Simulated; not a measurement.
**ZnCl2 (model structure) sheet: optical absorption**

Aim: how much light one layer of ZnCl2 (model structure) absorbs, and at which energies. The cell was made here by substitution or stacking, whether or not such a phase is known.

Main program and level: unnamed code; DFT, PBE, plane-wave PAW, default files, scalar-relativistic, independent-particle optical response without local fields.

Report form: the programs' logs are mostly left out.

## Step 1: Starting point

The cell holds 3 atoms: 1 Zn and 2 Cl. Its edges and angles: a = 3.631 Å, b = 3.631 Å, c = 29.289 Å, α = 90.0°, β = 90.0°, γ = 60.0°. All Cd replaced by Zn in a single layer of CdCl2. Vacuum lies along c. The height across the vacuum is the one that the program set for its solve, not the one typed.

## Step 2: Relaxation

Spectra hang on bond lengths, so the cell is first brought to its minimum.

This step: DFT, PBE, plane-wave PAW, default files, scalar-relativistic, relaxation.

Contents of input.yaml:

```yaml
crystal:
  lattice:
    - [3.63094828, 0.0, 0.0]
    - [1.81547414, 3.14449344, 0.0]
    - [0.0, 0.0, 18.91]
  atoms:
    - { symbol: Zn, position: [0.66666667, 0.66666667, 0.5] }
    - { symbol: Cl, position: [0.0, 0.0, 0.5725656] }
    - { symbol: Cl, position: [0.33333333, 0.33333333, 0.4274344] }
  periodic: [true, true, false]
kpoints:
  mp_grid: { grid: [8, 8, 1] }
scf:
  occupations: { method: fermi_dirac, width: 0.05 }
hamiltonian:
  xc: pbe
  pseudopotentials: { kind: paw }
output:
  forces: true
  stress: true
relax:
  f_tol: 0.02
  max_steps: 50
  cell: {}
```

Run with:

```console
$ dft run input.yaml --threads 4 --pin off --max-ram 8192MiB --backend cpu --events-out ev --progress --plain --runs-dir out
```

It took 4.3 s on 4 threads of Intel Xeon Platinum 8488C (Sapphire Rapids), shared host; peak memory 0.65 GiB; 14 s of CPU time.

With the open boundary the program solves in a cell lengthened to 29.3 Å along the normal; volumes below are of that cell.

Step by step:

| step | energy less that of the first step (eV) | largest force component (eV/Å) | volume (Å³) |
| --- | --- | --- | --- |
| 1 | 0.0000 | 0.1119 | 334.41 |
| 2 | -0.0035 | 0.0101 | 332.34 |
| 3 | -0.0046 | 0.0110 | 329.64 |
| 4* | -0.0044 | 0.0111 | 329.64 |

Relaxation steps marked * repeat the geometry before them on a plane-wave basis chosen anew for their cell, so energy and pressure can jump there.

Forces are held to the 12 operations that the run works with; a distortion that breaks them can't arise in this run.

```
cell as run  before  after  change
      a (Å)   3.631  3.605  -0.7 %
      b (Å)   3.631  3.605  -0.7 %
```

Final coordinates:

```
Zn Cl
1.0
     3.60501    0.00000    0.00000
     1.80250    3.12203    0.00000
     0.00000    0.00000   29.28886
Zn Cl
1 2
Direct
  0.66667 0.66667 0.32282
  0.00000 0.00000 0.36942
  0.33333 0.33333 0.27622
```

The relaxation ends with a largest force component of 0.011 eV/Å.

## Step 3: Ground state and bands

The self-consistent density comes first; it also tells whether there is a gap, which decides the occupations and the need for a Drude term.

This step: DFT, PBE, plane-wave PAW, default files, scalar-relativistic, ground state.

The cell differs from the one that the last finished run ended in (c 29.289 → 17.730 Å).

Contents of input.yaml:

```yaml
crystal:
  lattice:
    - [3.605006651, 0.0, 0.0]
    - [1.8025033255, 3.1220273406, 0.0]
    - [0.0, 0.0, 17.73]
  atoms:
    - { symbol: Zn, position: [0.6666666667, 0.6666666667, 0.5] }
    - { symbol: Cl, position: [0.0, 0.0, 0.5769770589] }
    - { symbol: Cl, position: [0.3333333333, 0.3333333333, 0.4230229411] }
kpoints:
  mp_grid: { grid: [9, 9, 1] }
  band_path:
    path:
      - [0.0, 0.0, 0.0]
      - [0.0, -0.5, 0.0]
      - [0.33333333, -0.33333333, 0.0]
      - [0.0, 0.0, 0.0]
    npoints: 20
scf:
  occupations: { method: fermi_dirac, width: 0.05 }
  n_extra_bands: 7
hamiltonian:
  xc: pbe
  pseudopotentials: { kind: paw }
output:
  forces: true
  stress: true
  populations: true
  write_bands: true
```

It took 1.9 s on 4 threads; peak memory 0.55 GiB.

Read-outs, printed or worked out from the files:

```
free energy                  : -5481.2874 eV
Fermi energy                 : -2.099 eV
gap by band count            : 4.466 eV
electrons                    : 26
symmetry operations          : 12
gap on the k-mesh            : 4.466 eV
gap on the path              : 4.466 eV
least direct gap on the path : 4.479 eV
```

There is a gap, 4.47 eV on the path, so no carriers' term is needed. The cell is left with forces up to 0.01 eV/Å after its relaxation.

The electronic bands at the labelled points (eV, zero at the Fermi level; v1 is the highest filled band, c1 the lowest empty one):

```csv
point,v4,v3,v2,v1,c1,c2,c3,c4
Γ,-2.72,-2.72,-2.31,-2.31,2.17,4.23,5.31,5.36
halfway,-3.37,-3.33,-2.73,-2.33,2.98,5.03,6.03,6.23
M,-3.85,-3.73,-2.56,-2.40,2.37,5.13,6.82,7.13
halfway,-4.31,-3.85,-2.70,-2.54,2.82,5.93,6.91,7.43
K,-4.70,-4.35,-2.68,-2.68,3.11,6.66,6.66,8.01
halfway,-4.04,-3.12,-2.73,-2.54,3.13,5.70,5.83,6.63
Γ,-2.72,-2.72,-2.31,-2.31,2.17,4.23,5.31,5.36
```

## Step 4: Spectrum

With the density converged, the vertical transitions are summed over the zone.

This step: DFT, PBE, plane-wave PAW, default files, scalar-relativistic, independent-particle optical response without local fields.

input.yaml, the sections that differ from step 3:

```yaml
kpoints:
  mp_grid: { grid: [9, 9, 1] }
scf:
  occupations: { method: fixed }
output:
  optics:
    e_range: [0, 20]
    de: 0.05
    sigma: 0.15
    nscf_kmesh: { grid: [15, 15, 1] }
    bands: { spectra_wanted_up_to: 20 }
# crystal, hamiltonian: as in step 3
```

Run time: 13 s. Hardware: 4 threads; peak memory 1.1 GiB.

Read-outs, printed or worked out from the files:

- static polarisability along x: 1.437 Å
- onset (0.5 % absorbance, or the direct gap if higher): 4.736 eV
- strongest absorbance peak: 7.585 eV
- peak absorbance: 18.85 %
- least direct gap on the mesh: 4.479 eV
- bands summed: 68
- spectra valid up to: 26.07 eV
- program's estimate of the k-sum error in Im epsilon: 0.05 %
- electrons in the f-sum: 14.35

The absorbance of the free sheet, E ∥ x or y has structure finer than the step of the table below, so its rows give means over 0.5 eV, whole bins alone (the curve runs from 0 to 20 eV). Peaks (eV: height): 6.35: 14.9, 7.60: 18.8, 9.25: 13.5, 10.25: 15.7, 11.25: 14.1, 12.65: 10.1.

Absorbance of the free sheet, E ∥ x or y against photon energy; means over each step:

| photon energy (eV) | absorbance of the free sheet, E ∥ x or y (%) |
| --- | --- |
| 4.0 | 7.1e-5 |
| 4.5 | 0.131 |
| 5.0 | 2.31 |
| 5.5 | 3.53 |
| 6.0 | 5.57 |
| 6.5 | 12.0 |
| 7.0 | 8.79 |
| 7.5 | 16.1 |
| 8.0 | 11.5 |
| 8.5 | 6.83 |
| 9.0 | 9.58 |
| 9.5 | 10.9 |
| 10.0 | 12.7 |
| 10.5 | 13.0 |
| 11.0 | 11.2 |
| 11.5 | 12.0 |
| 12.0 | 7.97 |
| 12.5 | 9.23 |
| 13.0 | 7.81 |
| 13.5 | 8.03 |
| 14.0 | 5.51 |
| 14.5 | 6.36 |
| 15.0 | 6.28 |
| 15.5 | 4.09 |
| 16.0 | 4.13 |
| 16.5 | 3.92 |
| 17.0 | 4.45 |
| 17.5 | 3.71 |
| 18.0 | 3.06 |
| 18.5 | 3.29 |
| 19.0 | 3.40 |
| 19.5 | 3.06 |

The Im polarisability per area, E ∥ x or y has structure finer than the step of the table below, so its rows give means over 0.5 eV, whole bins alone (the curve runs from 0 to 20 eV). Peaks (eV: height): 6.35: 4.39, 7.60: 4.86, 9.25: 2.66, 10.20: 2.88, 11.25: 2.31.

Im polarisability per area, E ∥ x or y against photon energy; means over each step:

photon energy (eV), Im polarisability per area, E ∥ x or y (Å) and a bar:
```
      4.0       0.00 
      4.5       0.04 
      5.0       0.74 #####
      5.5       1.05 ########
      6.0       1.57 ############
      6.5       3.36 #########################
      7.0       2.17 ################
      7.5       4.08 ##############################
      8.0       2.61 ###################
      8.5       1.36 ##########
      9.0       1.86 ##############
      9.5       2.03 ###############
     10.0       2.31 #################
     10.5       2.25 #################
     11.0       1.80 #############
     11.5       1.89 ##############
     12.0       1.14 ########
     12.5       1.28 #########
     13.0       1.03 ########
     13.5       1.02 #######
     14.0       0.66 #####
     14.5       0.74 #####
     15.0       0.71 #####
     15.5       0.43 ###
     16.0       0.42 ###
     16.5       0.39 ###
     17.0       0.43 ###
     17.5       0.35 ###
     18.0       0.28 ##
     18.5       0.29 ##
     19.0       0.29 ##
     19.5       0.25 ##
```

The Re polarisability per area, E ∥ x or y by photon energy:

photon energy (eV), Re polarisability per area, E ∥ x or y (Å) and a bar from the least value:
```
        0       1.44 #################
        1       1.46 #################
        2       1.54 #################
        3       1.69 ##################
        4       2.02 ####################
        5       2.91 #########################
        6       3.67 ##############################
        7       1.66 ##################
        8      -1.40 
        9       0.89 ##############
       10       0.62 ############
       11      -0.26 #######
       12      -1.02 ##
       13      -0.87 ###
       14      -0.83 ###
       15      -0.89 ###
       16      -0.59 #####
       17      -0.53 #####
       18      -0.47 #####
       19      -0.46 ######
       20      -0.41 ######
```

## Step 5: Static response with local fields

A static field by perturbation theory: the induced potential is included, and the Born charges come with it.

This step: DFT, PBE, plane-wave PAW, default files, scalar-relativistic, static field response by perturbation theory with local fields.

input.yaml, the sections that differ from step 4:

```yaml
crystal:
  lattice:
    - [3.605006651, 0.0, 0.0]
    - [1.8025033255, 3.1220273406, 0.0]
    - [0.0, 0.0, 17.73]
  atoms:
    - { symbol: Zn, position: [0.6666666667, 0.6666666667, 0.5] }
    - { symbol: Cl, position: [0.0, 0.0, 0.5769770589] }
    - { symbol: Cl, position: [0.3333333333, 0.3333333333, 0.4230229411] }
  periodic: [true, true, false]
dielectric: {}
# kpoints, scf, hamiltonian: as in step 4
# output: removed
```

Run time: 14 s. Hardware: 4 threads; peak memory 1 GiB.

Read-outs, printed or worked out from the files:

* static polarisability along x: 1.296 Å

Polarisability per area with local fields (Å):

```
1.30 0.00 0.00
0.00 1.30 0.00
0.00 0.00 0.32
```

Diagonal elements. Born, by row:

| atom | Z*xx (e) | Z*yy (e) | Z*zz (e) |
| --- | --- | --- | --- |
| Zn1 | 2.686 | 2.686 | 0.485 |
| Cl2 | -1.343 | -1.343 | -0.242 |
| Cl3 | -1.343 | -1.343 | -0.242 |

The principal values of the polarisability per area with local fields are 0.32, 1.30 and 1.30 Å.

## Step 6: Results

```json
{"gap on the path": "4.47 eV", "least direct gap on the path": "4.48 eV", "static polarisability along x": "1.44 Å", "onset (0.5 % absorbance, or the direct gap if higher)": "4.74 eV", "strongest absorbance peak": "7.58 eV", "peak absorbance": "18.9 %", "static polarisability along x (static response with local fields)": "1.30 Å"}
```

In words: At this level (PBE, independent particles) the ZnCl2 sheet has a static in-plane polarisability of 1.44 Å (1.30 Å with local fields) and absorbs 0.0 % of green light at normal incidence. The gap on the path, 4.47 eV, is indirect by a hair: the least direct gap lies 13 meV higher. In the base run the highest peak of the absorbance is 18.9 % of normally incident light, at 7.58 eV (E ∥ x, up to 20 eV). With local fields and the functional's kernel the static response is 1.30 against 1.44 for independent particles (-10 %). In the base spectrum excitons and phonon-assisted transitions are missing, and so are local fields; PBE gaps are as a rule too small, which pulls the onset down and the polarisability up. In the base run ε includes the program's bounded estimate of what the bands above those summed add. In the base run the cell is 17.7 Å high, and the in-plane polarisability is (ε − 1) times that height over 4π; a run in another cell uses its own height.

[Logs are printed without paths, hosts, clocks, repeated set-up lines and the standing remarks that a program may print on its own settings, such as how far it seeks lower states.]

[Hosts, paths, dates, database ids (printed as entryN), source tags and the programs' standing remarks are cut or masked in the printed files.]
